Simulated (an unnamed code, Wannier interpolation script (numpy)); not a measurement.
## Nb: cost and accuracy of the Hall conductivities

Cheaper and tighter settings are run for Nb. Which results move, and what do they cost?

Program: the unnamed code. Level of theory: PBE, plane waves, spinors with spin–orbit coupling; Wannier interpolation. Results are calculated unless marked as measured.

Most raw output is cut from this account.

The database entry behind the starting cell differs from later determinations by our own check (about 0.8 % long, hydrogen-cycled sample), so it need not match the best structure at ambient conditions.

**1. The structure**

It takes space group Im-3m (No. 229, cubic). The conventional cell has a = 3.328 Å, b = 3.328 Å, c = 3.328 Å, α = 90.00°, β = 90.00°, γ = 90.00°. Nb has 8 Nb at 2.88 Å nearest.

Coordinates:

```cif
data_structure
_symmetry_space_group_name_H-M 'P 1'
_symmetry_Int_Tables_number 1
_cell_length_a 2.8820
_cell_length_b 2.8820
_cell_length_c 2.8820
_cell_angle_alpha 109.471
_cell_angle_beta 109.471
_cell_angle_gamma 109.471
_cell_volume 18.43
loop_
_atom_site_label
_atom_site_type_symbol
_atom_site_fract_x
_atom_site_fract_y
_atom_site_fract_z
_atom_site_occupancy
Nb1 Nb 0.00000 0.00000 0.00000 1
```

The cell is taken from the Crystallography Open Database. 

**2. SCF on spinors, the unnamed code**

A spin Hall current needs spin–orbit coupling here, so the states are spinors from the start. The run fixes the density and the energy scale for the windows of the Wannier step. A path through the zone is solved too, as a test for the model.

Input file input.yaml:

```yaml
crystal:
  lattice:
    - [-1.66395, 1.66395, 1.66395]
    - [1.66395, -1.66395, 1.66395]
    - [1.66395, 1.66395, -1.66395]
  atoms:
    - { symbol: Nb, position: [0.0, 0.0, 0.0] }
kpoints:
  mp_grid: { grid: [7, 7, 7] }
  band_path:
    path:
      - [0.0, 0.0, 0.0]
      - [0.5, -0.5, 0.5]
      - [0.0, 0.0, 0.5]
      - [0.0, 0.0, 0.0]
      - [0.25, 0.25, 0.25]
      - [0.5, -0.5, 0.5]
    npoints: 15
scf:
  occupations: { method: fermi_dirac, width: 0.05 }
  n_extra_bands: 15
  max_iter: 120
hamiltonian:
  xc: pbe
magnetization:
  noncollinear: true
  spin_orbit: true
output:
  write_bands: true
  eigenvalues: true
checkpoint:
  write: ck
```

Started as:

```bash
> dft run input.yaml --threads 2 --pin off --max-ram 5120MiB --backend cpu --events-out ev --progress --plain --runs-dir out
```

It took 2.3 s on 2 threads of Arm Neoverse V2, shared host; peak memory 0.29 GiB; 4.3 s of CPU time.

Numbers from this step:

```
Fermi energy : 17.23 eV
```

The run, held to time reversal, converged; its Fermi energy lies at 17.23 eV on this program's zero.

**3. The Wannier set**

The dense sums are done on a tight-binding model made from this coarse mesh. The frozen window covers the Fermi energy, where the model has to be best; the outer window reaches high to give the trial orbitals states to project on.

Trial orbitals: Nb 5s, Nb 5p and Nb 4d (18 spinor functions). The windows are counted from the Fermi energy of the run before: outer to 35.7 eV above it, frozen to 2.0 eV.

input.yaml, the sections that differ from step 2:

```yaml
kpoints:
  mp_grid: { grid: [7, 7, 7] }
checkpoint:
  read: ck
output:
  wannier:
    kmesh: [5, 5, 5]
    projections:
      - { species: Nb, l: s, shell: 5 }
      - { species: Nb, l: p, shell: 5 }
      - { species: Nb, l: d, shell: 4 }
    seedname: w
    disentanglement: { window: [11.29, 52.89], frozen_window: [11.29, 19.23] }
# crystal, scf, hamiltonian, magnetization: as in step 2
```

Wall time 5.9 s (2 threads); peak memory 0.48 GiB.

The run wrote the overlaps, projections and energies for the next step.

**4. Sums over the zone**

The spin Berry curvature peaks sharply where spin–orbit coupling splits states near the Fermi energy, so the sum is repeated on finer meshes, and a temperature smooths the occupation step.

A script picks the subspace from the projections, lowers the spread by a short descent, and takes spin and orbital operators from the orthonormalised projections. Pairs of states closer than 0.02 eV are damped in the spin and orbital sums (the key broadening serves the optics alone). Meshes are rounded to multiples of the Wannier mesh, and the results are averaged over the point group, which imposes its zeros and equalities. The tops of the windows are set anew from the energies on the Wannier mesh. 

Input file berry.in:

```
seed = w
model = projections
fermi_energy = 17.23119
temperature = 100
threads = 2
electrons = 5
meshes = 35 35 35  70 70 70  105 105 105
reduce_mesh = true
outer_window = 11.29 50.87
frozen_window = 11.29 19.23
subspace_iterations = 15
spread_steps = 150
start = atomic
broadening = 0.2
bands_file = bands.tsv
path = 0 0 0  0.5 -0.5 0.5  0 0 0.5  0 0 0  0.25 0.25 0.25  0.5 -0.5 0.5
check_window = 1.5
```

Started as:

```bash
> python berry.py berry.in
```

Run time: 25 s. Hardware: 2 threads; peak memory 0.27 GiB.

The model misses the run's bands near the Fermi energy by more than 50 meV r.m.s. or 400 meV, so its sums are not taken as properties.

Numbers from this step:

| Item | Value |
| --- | --- |
| least singular value of the projections | 0.03429 |
| miss along the path near the Fermi energy, r.m.s. | 0.06196 eV |
| miss along the path near the Fermi energy, largest | 0.2717 eV |

**5. Self-consistent run, the unnamed code**

The chain is run anew with the self-consistent mesh, the Wannier mesh and the top of the frozen window raised together, so their effects aren't told apart.

input.yaml, the sections that differ from step 3:

```yaml
kpoints:
  mp_grid: { grid: [9, 9, 9] }
  band_path:
    path:
      - [0.0, 0.0, 0.0]
      - [0.5, -0.5, 0.5]
      - [0.0, 0.0, 0.5]
      - [0.0, 0.0, 0.0]
      - [0.25, 0.25, 0.25]
      - [0.5, -0.5, 0.5]
    npoints: 15
output:
  write_bands: true
  eigenvalues: true
checkpoint:
  write: ck
# crystal, scf, hamiltonian, magnetization: as in step 3
```

Started as:

```bash
> dft run input.yaml --threads 2 --pin off --max-ram 5120MiB --backend cpu --events-out ev --progress --plain --runs-dir out
```

The job ended after 2.8 s (2 threads; peak memory 0.3 GiB; 5.3 s of CPU time).

This step gave:

```
Fermi energy : 17.32 eV
```

The run, held to time reversal, converged; its Fermi energy lies at 17.32 eV on this program's zero.

Against the run before, the free energy moves by -27 meV an atom.

**6. The Wannier set**

The Wannier step is made anew for this run.

Trial orbitals: Nb 5s, Nb 5p and Nb 4d (18 spinor functions). The windows are counted from the Fermi energy of the run before: outer to 35.7 eV above it, frozen to 3.0 eV.

input.yaml, the sections that differ from step 5:

```yaml
kpoints:
  mp_grid: { grid: [9, 9, 9] }
checkpoint:
  read: ck
output:
  wannier:
    kmesh: [6, 6, 6]
    projections:
      - { species: Nb, l: s, shell: 5 }
      - { species: Nb, l: p, shell: 5 }
      - { species: Nb, l: d, shell: 4 }
    seedname: w
    disentanglement: { window: [11.3, 52.98], frozen_window: [11.3, 20.32] }
# crystal, scf, hamiltonian, magnetization: as in step 5
```

The job ended after 9.9 s (2 threads; peak memory 0.66 GiB; 17 s of CPU time).

The run wrote the overlaps, projections and energies for the next step.

**7. Sums over the zone**

The script again builds its own model from the overlaps and sums it.

Input file berry.in:

```
seed = w
model = projections
fermi_energy = 17.31590
temperature = 100
threads = 2
electrons = 5
meshes = 36 36 36  72 72 72  108 108 108
reduce_mesh = true
outer_window = 11.3 52.22
frozen_window = 11.3 20.32
subspace_iterations = 15
spread_steps = 150
start = atomic
broadening = 0.2
bands_file = bands.tsv
path = 0 0 0  0.5 -0.5 0.5  0 0 0.5  0 0 0  0.25 0.25 0.25  0.5 -0.5 0.5
check_window = 1.5
```

Started as:

```bash
> python berry.py berry.in
```

The job ended after 33 s (2 threads; peak memory 0.42 GiB).

The model follows the run's bands within 1.5 eV of the Fermi energy to 13 meV r.m.s. and 51 meV at worst, inside the 50 and 400 meV that were set as limits.

On the meshes from coarse to fine the spin Hall component z:xy at 100 K reads -78, -74 and -74 (hbar/e) S/cm. The last step changes it by under 1 %, so at the Fermi energy the sum has settled for this model.

**8. The state with spin–orbit coupling, the unnamed code**

input.yaml, the sections that differ from step 6:

```yaml
kpoints:
  mp_grid: { grid: [11, 11, 11] }
  band_path:
    path:
      - [0.0, 0.0, 0.0]
      - [0.5, -0.5, 0.5]
      - [0.0, 0.0, 0.5]
      - [0.0, 0.0, 0.0]
      - [0.25, 0.25, 0.25]
      - [0.5, -0.5, 0.5]
    npoints: 15
output:
  write_bands: true
  eigenvalues: true
checkpoint:
  write: ck
# crystal, scf, hamiltonian, magnetization: as in step 6
```

Started as:

```bash
> dft run input.yaml --threads 2 --pin off --max-ram 5120MiB --backend cpu --events-out ev --progress --plain --runs-dir out
```

Elapsed: 3.4 s, on 2 threads; peak memory 0.33 GiB.

Numbers from this step:

- Fermi energy: 17.27 eV

The run, held to time reversal, converged; its Fermi energy lies at 17.27 eV on this program's zero.

Against the run before, the free energy moves by 15 meV an atom.

**9. Overlaps and projections**

Trial orbitals: Nb 5s, Nb 5p and Nb 4d (18 spinor functions). The windows are counted from the Fermi energy of the run before: outer to 35.7 eV above it, frozen to 4.0 eV.

input.yaml, the sections that differ from step 8:

```yaml
kpoints:
  mp_grid: { grid: [11, 11, 11] }
checkpoint:
  read: ck
output:
  wannier:
    kmesh: [7, 7, 7]
    projections:
      - { species: Nb, l: s, shell: 5 }
      - { species: Nb, l: p, shell: 5 }
      - { species: Nb, l: d, shell: 4 }
    seedname: w
    disentanglement: { window: [11.29, 52.93], frozen_window: [11.29, 21.27] }
# crystal, scf, hamiltonian, magnetization: as in step 8
```

It took 14 s on 2 threads; peak memory 0.89 GiB.

The run wrote the overlaps, projections and energies for the next step.

**10. Sums over the zone**

Input file berry.in:

```
seed = w
model = projections
fermi_energy = 17.27299
temperature = 100
threads = 2
electrons = 5
meshes = 35 35 35  70 70 70  105 105 105
reduce_mesh = true
outer_window = 11.29 51.71
frozen_window = 11.29 21.27
subspace_iterations = 15
spread_steps = 150
start = atomic
broadening = 0.1
bands_file = bands.tsv
path = 0 0 0  0.5 -0.5 0.5  0 0 0.5  0 0 0  0.25 0.25 0.25  0.5 -0.5 0.5
check_window = 1.5
```

Started as:

```bash
> python berry.py berry.in
```

It took 32 s on 2 threads; peak memory 0.64 GiB; 56 s of CPU time.

Counting electrons on the dense mesh moves the Fermi energy by +23 meV from the typed one; the mesh and smearing of the self-consistent run and the miss of the model all enter. All sums of the script use the moved value.

The model follows the run's bands within 1.5 eV of the Fermi energy to 14 meV r.m.s. and 58 meV at worst, inside the 50 and 400 meV that were set as limits.

On the meshes from coarse to fine the spin Hall component z:xy at 100 K reads -74, -70 and -74 (hbar/e) S/cm. The last step changes it by about 4 %.

**11. Trends**

```csv
run,spin Hall conductivity ((hbar/e) S/cm),"miss along the path near the Fermi energy, r.m.s. (eV)",core-minutes
"420 eV, SCF 9×9×9, Wannier 6×6×6",-74,0.0133,1.5
"420 eV, SCF 11×11×11, Wannier 7×7×7",-74,0.0141,1.7
```

The runs together, line z:xy. Spin Hall conductivity, z:xy against shift of the Fermi energy, zero at the neutral filling; values in (hbar/e) S/cm:

```
shift of the Fermi energy (eV)  420 eV, SCF 9×9×9, Wannier 6×6×6  420 eV, SCF 11×11×11, Wannier 7×7×7
                         -1.50                               477                                  438
                         -1.40                               229                                  333
                         -1.30                              70.1                                 75.9
                         -1.20                               -46                                -53.4
                         -1.10                              -113                                 -113
                         -1.00                              -196                                 -216
                         -0.90                              -307                                 -324
                         -0.80                              -414                                 -356
                         -0.65                              -299                                 -322
                         -0.55                              -492                                 -481
                         -0.45                              -513                                 -555
                         -0.35                              -198                                 -191
                         -0.25                              -116                                 -106
                         -0.15                             -81.9                                -76.5
                         -0.05                             -71.3                                  -71
                          0.00                             -74.3                                -73.6
                          0.05                               -82                                -80.3
                          0.15                              -122                                 -119
                          0.25                              -236                                 -224
                          0.35                              -292                                 -304
                          0.45                              -360                                 -357
                          0.55                              -395                                 -396
                          0.65                              -365                                 -373
                          0.80                              -331                                 -336
                          0.90                              -316                                 -320
                          1.00                              -307                                 -308
                          1.10                              -297                                 -298
                          1.20                              -280                                 -282
                          1.30                              -268                                 -271
                          1.40                              -263                                 -261
                          1.50                              -257                                 -257
```

**12. Results**

- spin Hall conductivity z:xy, 420 eV, SCF 9×9×9, Wannier 6×6×6: -74 (hbar/e) S/cm
- spin Hall conductivity z:xy, 420 eV, SCF 11×11×11, Wannier 7×7×7: -74 (hbar/e) S/cm

In words: Runs whose values don't stand are left out. From the first to the last of the runs compared the spin Hall conductivity goes from -74 to -74 (hbar/e) S/cm, at 1.1 times the cost; the last two runs differ by about 0, less than the last mesh step of their own sums (3.1), so at the Fermi energy no effect of these settings is shown. Only the intrinsic part is computed; wherever there are carriers, scattering adds side-jump and skew parts of either sign.

[Logs and program files are shortened in this print: banners, set-up blocks, solver, clock and traceback lines can be left out without a mark of their own.]

[Logs are printed without paths, hosts, clocks, repeated set-up lines and the standing remarks that a program may print on its own settings, such as how far it seeks lower states.]

[Hosts, paths, dates, database ids (printed as entryN), source tags and the programs' standing remarks are cut or masked in the printed files.]

[Where a cell is said to come from a database of computed structures, the database is the Materials Project.]

[Lattice constants of own cells that a recipe calls measured were typed without a cited source.]
